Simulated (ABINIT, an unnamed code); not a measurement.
**SiC (P6_3mc): changed settings of a GW run in ABINIT**

Aim: change inputs of a GW run on SiC (P6_3mc) and see what moves.

Program: ABINIT 10.8.3. Level of theory: PBE and many-body steps on it, plane waves. Results are calculated unless marked as measured.

### Step 1. Set-up

The structure is hexagonal, space group P6_3mc (No. 186). Conventional cell: a = 3.077 Å, b = 3.077 Å, c = 15.098 Å, α = 90.00°, β = 90.00°, γ = 120.00°. Si has 4 C at 1.88 to 1.89 Å nearest. Nearest to Si lie 4 C at 1.88 to 1.89 Å. Si has 4 C at 1.89 Å nearest. Nearest to C lie 4 Si at 1.88 to 1.89 Å. C has 4 Si at 1.88 to 1.89 Å nearest. Nearest to C lie 4 Si at 1.89 Å. Farther neighbours are not listed.

The cell and positions are those that the Materials Project relaxed with its own functionals (PBE, PBE+U or r2SCAN), kept fixed.

### Step 2. Screening, 3×3×1 mesh, 213 bands, screening to 141.5 eV

This step: ABINIT 10.8.3; RPA screening on PBE, plane waves, norm-conserving pseudopotentials.

The RPA dielectric matrix is built and inverted for each q.

run.abi

```
acell 3*1.0 Angstrom
rprim 
  3.076621010229 -0.000000000007 0.000000000000
  -1.538310505109 2.664431952678 0.000000000000
  0.000000000000 0.000000000000 15.098084320000
ntypat 2
znucl 14 6
natom 12
typat 1 1 1 1 1 1 2 2 2 2 2 2
xred 
  0.333333333333 0.666666666667 0.832986150000
  0.666666666667 0.333333333333 0.332986150000
  0.666666666667 0.333333333333 0.666500600000
  0.333333333333 0.666666666667 0.166500600000
  0.000000000000 0.000000000000 0.499729420000
  0.000000000000 0.000000000000 0.999729420000
  0.000000000000 0.000000000000 0.874366410000
  0.000000000000 0.000000000000 0.374366410000
  0.333333333333 0.666666666667 0.707996780000
  0.666666666667 0.333333333333 0.207996780000
  0.666666666667 0.333333333333 0.541521640000
  0.333333333333 0.666666666667 0.041521640000
pp_dirpath "pseudos"
pseudos "Si.upf, C.upf"
ecut 37
ngkpt 3 3 1
nshiftk 1
shiftk 0 0 0
kptopt 1
chksymbreak 0
istwfk *1
occopt 1
irdwfk 1
optdriver 3
nband 213
ecuteps 5.2
inclvkb 2
awtr 1
symchi 1
indata_prefix "in"
outdata_prefix "out"
tmpdata_prefix "tmp"
```

On the command line:

```bash
$ OMP_NUM_THREADS=1 mpirun -n 8 abinit run.abi > log
```

What it wrote:

```text
.Version 10.8.3 of ABINIT. v10.8.2 released Aug 2026.

 Symmetries : space group P6_3 m c (#186); Bravais hP (primitive hexag.)
[... echo of the input left out ...]
== DATASET  1 ==================================================================
-   mpi_nproc: 8, omp_nthreads: 1 (-1 if OMP is not activated)

--- !DatasetInfo
iteration_state: {dtset: 1, }
dimensions: {natom: 12, nkpt: 3, mband: 213, nsppol: 1, nspinor: 1, nspden: 1, mpw: 9054, }
cutoff_energies: {ecut:  37.0, pawecutdg:  -1.0, }
electrons: {nelect:   4.80000000E+01, charge:   0.00000000E+00, occopt:   1.00000000E+00, tsmear:   1.00000000E-02, }

 SCREENING: Calculation of the susceptibility and dielectric matrices

 Based on a program developped by R.W. Godby, V. Olevano, G. Onida, and L. Reining.
 Incorporated in ABINIT by V. Olevano, G.-M. Rignanese, and M. Torrent.
.Using double precision arithmetic ; gwpc =  8

[... cell and pseudopotentials left out ...]
--------------------------------------------------------------------------------

 ==== K-mesh for the wavefunctions ====
 Number of points in the irreducible wedge :     3
[... list of points left out ...]
 Together with 12 symmetry operations and time-reversal symmetry
 yields     9 points in the full Brillouin Zone.

 ==== Q-mesh for the screening function ====
 Number of points in the irreducible wedge :     3
[... list of points left out ...]
 Together with 12 symmetry operations and time-reversal symmetry
 yields     9 points in the full Brillouin Zone.

 setmesh: FFT mesh size selected  =    20x   20x  108
          total number of points  =        43200

 vcoul_init : cutoff-mode = AUXILIARY_FUNCTION
 q-points for optical limit:   1
     1)      0.000010    0.000020    0.000030

- screening: taking advantage of time-reversal symmetry
- Maximum band index for partially occupied states nbvw = 24
- Remaining bands to be divided among processors   nbcw = 189
- Number of bands treated by each node ~23

 Number of electrons calculated from density =   48.0000; Expected =   48.0000
 average of density, n =  0.057470
 r_s =    1.6075
 omega_plasma =   23.1248 [eV]

 calculating chi0 at frequencies [eV] :
  1    0.000000E+00    0.000000E+00
  2    0.000000E+00    2.312478E+01

--------------------------------------------------------------------------------
  q-point number  1        q = ( 0.000000, 0.000000, 0.000000) [r.l.u.]
--------------------------------------------------------------------------------
[... chi0 elements left out ...]
 For q-point:  0.000010 0.000020 0.000030
  dielectric constant =   9.7772
  dielectric constant without local fields =  10.6824

  Average fulfillment of the sum rule on Im[epsilon] for q-point    1 :     85.79  [%]
[... wings left out ...]
  q-point number  2        q = ( 0.333333, 0.000000, 0.000000) [r.l.u.]
--------------------------------------------------------------------------------
[... chi0 elements left out ...]
  Average fulfillment of the sum rule on Im[epsilon] for q-point    2 :     80.91  [%]

 [... 1 further q-points ...]
```

It took 34 s on 8 MPI ranks of Arm Neoverse V1, shared host; peak memory 2.4 GiB; 4.6 min of CPU time.

This step gave:

```
ε∞ with local fields, on this mesh, along the program's q direction : 9.777
the same without local fields                                       : 10.68
plasma frequency                                                    : 23.12 eV
plane waves in the screening matrix                                 : 431
```

Local fields lower ε∞ by 8 %. On a Γ-centred mesh this coarse the value itself is usually too large, while a short band sum pulls it down.

### Step 3. Base

The self-energy is evaluated for the states that the input lists, and the levels follow from it, in one-shot runs by the linearised quasiparticle equation.

This step: G0W0 on PBE, plane waves, norm-conserving pseudopotentials.

run.abi, as its differences from that of step 2:

```diff
@@ -33,8 +33,17 @@
 irdwfk 1
-optdriver 3
+optdriver 4
 nband 213
+gwcalctyp 0
+ecutsigx 37
+symsigma 1
+nkptgw 2
+kptgw 
+  0.0000000000 0.0000000000 0.0000000000
+  0.3333333333 0.0000000000 0.0000000000
+bdgw 
+  23 26
+  23 26
 ecuteps 5.2
-inclvkb 2
-awtr 1
-symchi 1
+irdscr 1
+ppmodel 1
 indata_prefix "in"
```

What it wrote:

```text
.Version 10.8.3 of ABINIT. v10.8.2 released Aug 2026.

 Symmetries : space group P6_3 m c (#186); Bravais hP (primitive hexag.)
[... echo of the input left out ...]
== DATASET  1 ==================================================================
-   mpi_nproc: 8, omp_nthreads: 1 (-1 if OMP is not activated)

--- !DatasetInfo
iteration_state: {dtset: 1, }
dimensions: {natom: 12, nkpt: 3, mband: 213, nsppol: 1, nspinor: 1, nspden: 1, mpw: 9054, }
cutoff_energies: {ecut:  37.0, pawecutdg:  -1.0, }
electrons: {nelect:   4.80000000E+01, charge:   0.00000000E+00, occopt:   1.00000000E+00, tsmear:   1.00000000E-02, }

 SIGMA: Calculation of the GW corrections

 Based on a program developped by R.W. Godby, V. Olevano, G. Onida, and L. Reining.
 Incorporated in ABINIT by V. Olevano, G.-M. Rignanese, and M. Torrent.
.Using double precision arithmetic ; gwpc =  8

[... cell and pseudopotentials left out ...]
--------------------------------------------------------------------------------

 ==== K-mesh for the wavefunctions ====
 Number of points in the irreducible wedge :     3
[... list of points left out ...]
 Together with 12 symmetry operations and time-reversal symmetry
 yields     9 points in the full Brillouin Zone.

 ==== Q-mesh for screening function ====
 Number of points in the irreducible wedge :     3
[... list of points left out ...]
 Together with 12 symmetry operations and time-reversal symmetry
 yields     9 points in the full Brillouin Zone.

 vcoul_init : cutoff-mode = AUXILIARY_FUNCTION
 q-points for optical limit:   1
     1)      0.000010    0.000020    0.000030
 setmesh: FFT mesh size selected  =    27x   27x  160
          total number of points  =       116640

 Number of electrons calculated from density =   48.0000; Expected =   48.0000
 average of density, n =  0.057470
 r_s =    1.6075
 omega_plasma =   23.1248 [eV]

 === KS Band Gaps ===
  >>>> For spin  1
   Minimum direct gap =   3.6536 [eV], located at k-point      :   0.3333  0.0000  0.0000
   Fundamental gap    =   2.8282 [eV], Top of valence bands at :   0.0000  0.0000  0.0000
                                       Bottom of conduction at :   0.3333  0.0000  0.0000
 SIGMA fundamental parameters:
 PLASMON POLE MODEL  1
 number of plane-waves for SigmaX                 8941
 number of plane-waves for SigmaC and W            431
 number of plane-waves for wavefunctions          8941
 number of bands                                   213
 number of independent spin polarizations            1
 number of spinorial components                      1
 number of k-points in IBZ                           3
 number of q-points in IBZ                           3
 number of symmetry operations                      12
 number of k-points in BZ                            9
 number of q-points in BZ                            9
 number of frequencies for dSigma/dE                 9
 frequency step for dSigma/dE [eV]                0.25
 number of omega for Sigma on real axis              0
 max omega for Sigma on real axis  [eV]           0.00
 zcut for avoiding poles [eV]                     0.10

 EPSILON^-1 parameters (SCR file):
 dimension of the eps^-1 matrix on file            431
 dimension of the eps^-1 matrix used               431
 number of plane-waves for wavefunctions          8941
 number of bands                                   213
 number of q-points in IBZ                           3
 number of frequencies                               2
 number of real frequencies                          1
 number of imag frequencies                          1

 matrix elements of self-energy operator (all in [eV])

 Perturbative Calculation

--- !SelfEnergy_ee
iteration_state: {dtset: 1, }
kpoint     : [   0.000,    0.000,    0.000, ]
spin       : 1
KS_gap     :    5.203
QP_gap     :    6.064
Delta_QP_KS:    0.861
data: !SigmaeeData |
     Band     E0 <VxcDFT>   SigX SigC(E0)      Z dSigC/dE  Sig(E)    E-E0       E
       23   6.915 -15.016 -18.354   2.893   0.791  -0.265 -15.368  -0.351   6.563
       24   6.915 -15.016 -18.354   2.893   0.791  -0.265 -15.368  -0.351   6.563
       25  12.118 -12.104  -6.525  -4.943   0.801  -0.248 -11.594   0.510  12.628
       26  12.288 -12.048  -6.439  -4.983   0.801  -0.248 -11.547   0.501  12.789

--- !SelfEnergy_ee
iteration_state: {dtset: 1, }
kpoint     : [   0.333,    0.000,    0.000, ]
spin       : 1
KS_gap     :    3.654
QP_gap     :    4.409
Delta_QP_KS:    0.756
data: !SigmaeeData |
     Band     E0 <VxcDFT>   SigX SigC(E0)      Z dSigC/dE  Sig(E)    E-E0       E
       23   5.831 -14.388 -17.676   2.733   0.792  -0.263 -14.827  -0.439   5.391
       24   6.089 -14.661 -18.246   2.995   0.789  -0.267 -15.127  -0.466   5.624
       25   9.743 -10.729  -5.997  -4.376   0.814  -0.228 -10.439   0.290  10.033
       26   9.831 -10.679  -5.901  -4.405   0.814  -0.228 -10.376   0.304  10.134

== END DATASET(S) ==============================================================
================================================================================

 -outvars: echo values of variables after computation  --------
           etotal      0.0000000000E+00
            nband         213
             nkpt           3
          spgroup         186
 [... the other variables as echoed above ...]

 Calculation completed.
```

Wall time 14 s (8 MPI ranks); peak memory 1.6 GiB; 1.8 min of CPU time.

Numbers from this step:

```
G0W0 gap on the points computed              : 3.470 eV
starting gap on the mesh                     : 2.828 eV
k of the valence top                         : 0, 0, 0
k of the conduction bottom                   : 0.3333, 0, 0
Z at the valence top                         : 0.791
Z at the conduction bottom                   : 0.814
least direct G0W0 gap on the computed points : 4.409 eV
```

The gap on the mesh goes from 2.83 eV to 3.47 eV, a correction of +0.64 eV.

### Step 4. Exchange cutoff

run.abi, as its differences from that of step 3:

```diff
@@ -36,3 +36,3 @@
 gwcalctyp 0
-ecutsigx 37
+ecutsigx 5.5
 symsigma 1
```

What it wrote:

```text
.Version 10.8.3 of ABINIT. v10.8.2 released Aug 2026.

 Symmetries : space group P6_3 m c (#186); Bravais hP (primitive hexag.)
[... echo of the input left out ...]
== DATASET  1 ==================================================================
-   mpi_nproc: 8, omp_nthreads: 1 (-1 if OMP is not activated)

--- !DatasetInfo
iteration_state: {dtset: 1, }
dimensions: {natom: 12, nkpt: 3, mband: 213, nsppol: 1, nspinor: 1, nspden: 1, mpw: 9054, }
cutoff_energies: {ecut:  37.0, pawecutdg:  -1.0, }
electrons: {nelect:   4.80000000E+01, charge:   0.00000000E+00, occopt:   1.00000000E+00, tsmear:   1.00000000E-02, }

 SIGMA: Calculation of the GW corrections

 Based on a program developped by R.W. Godby, V. Olevano, G. Onida, and L. Reining.
 Incorporated in ABINIT by V. Olevano, G.-M. Rignanese, and M. Torrent.
.Using double precision arithmetic ; gwpc =  8

[... cell and pseudopotentials left out ...]
--------------------------------------------------------------------------------

 ==== K-mesh for the wavefunctions ====
 Number of points in the irreducible wedge :     3
[... list of points left out ...]
 Together with 12 symmetry operations and time-reversal symmetry
 yields     9 points in the full Brillouin Zone.

 ==== Q-mesh for screening function ====
 Number of points in the irreducible wedge :     3
[... list of points left out ...]
 Together with 12 symmetry operations and time-reversal symmetry
 yields     9 points in the full Brillouin Zone.

 vcoul_init : cutoff-mode = AUXILIARY_FUNCTION
 q-points for optical limit:   1
     1)      0.000010    0.000020    0.000030
 setmesh: FFT mesh size selected  =    20x   20x  120
          total number of points  =        48000

 Number of electrons calculated from density =   48.0000; Expected =   48.0000
[...]
number of omega for Sigma on real axis              0
 max omega for Sigma on real axis  [eV]           0.00
 zcut for avoiding poles [eV]                     0.10

 EPSILON^-1 parameters (SCR file):
 dimension of the eps^-1 matrix on file            431
 dimension of the eps^-1 matrix used               431
 number of plane-waves for wavefunctions          8941
 number of bands                                   213
 number of q-points in IBZ                           3
 number of frequencies                               2
 number of real frequencies                          1
 number of imag frequencies                          1

 matrix elements of self-energy operator (all in [eV])

 Perturbative Calculation

--- !SelfEnergy_ee
iteration_state: {dtset: 1, }
kpoint     : [   0.000,    0.000,    0.000, ]
spin       : 1
KS_gap     :    5.203
QP_gap     :    5.930
Delta_QP_KS:    0.728
data: !SigmaeeData |
     Band     E0 <VxcDFT>   SigX SigC(E0)      Z dSigC/dE  Sig(E)    E-E0       E
       23   6.915 -15.016 -18.127   2.893   0.791  -0.265 -15.188  -0.171   6.743
       24   6.915 -15.016 -18.127   2.893   0.791  -0.265 -15.188  -0.171   6.743
       25  12.118 -12.104  -6.468  -4.943   0.801  -0.248 -11.548   0.556  12.674
[...]
--- !SelfEnergy_ee
iteration_state: {dtset: 1, }
kpoint     : [   0.333,    0.000,    0.000, ]
spin       : 1
KS_gap     :    3.654
QP_gap     :    4.282
Delta_QP_KS:    0.628
data: !SigmaeeData |
     Band     E0 <VxcDFT>   SigX SigC(E0)      Z dSigC/dE  Sig(E)    E-E0       E
[...]
25   9.743 -10.729  -5.961  -4.376   0.814  -0.228 -10.410   0.319  10.062
       26   9.831 -10.679  -5.864  -4.405   0.814  -0.228 -10.346   0.334  10.164

== END DATASET(S) ==============================================================
================================================================================

 -outvars: echo values of variables after computation  --------
           etotal      0.0000000000E+00
            nband         213
             nkpt           3
          spgroup         186
 [... the other variables as echoed above ...]

 Calculation completed.
```

The job ended after 14 s (8 MPI ranks; peak memory 1.5 GiB).

Numbers from this step:

* G0W0 gap on the points computed: 3.319 eV
* starting gap on the mesh: 2.828 eV
* k of the valence top: 0, 0, 0
* k of the conduction bottom: 0.3333, 0, 0
* Z at the valence top: 0.791
* Z at the conduction bottom: 0.814
* least direct G0W0 gap on the computed points: 4.281 eV

(Part 1 of 2 ends here.)

[Paths, hosts, dates, memory and timing lines, banners, echoed tables and standing remarks are left out of the program output.]

[Logs are printed without paths, hosts, clocks, repeated set-up lines and the standing remarks that a program may print on its own settings, such as how far it seeks lower states.]

[Runs of the session that timed out or met a known fault of the program may be left out.]

[Hosts, paths, dates, database ids (printed as entryN), source tags and the programs' standing remarks are cut or masked in the printed files.]

[G0W0 gaps are taken among the corrected bands and points alone; a level outside them can change the order at an edge.]

[Where the unnamed code stands beside ABINIT at settings called matched, ABINIT's density can come from a denser mesh and the files from another edition; pairs whose starting gaps differed by over 0.03 eV were left out, so agreement reads better than it is.]
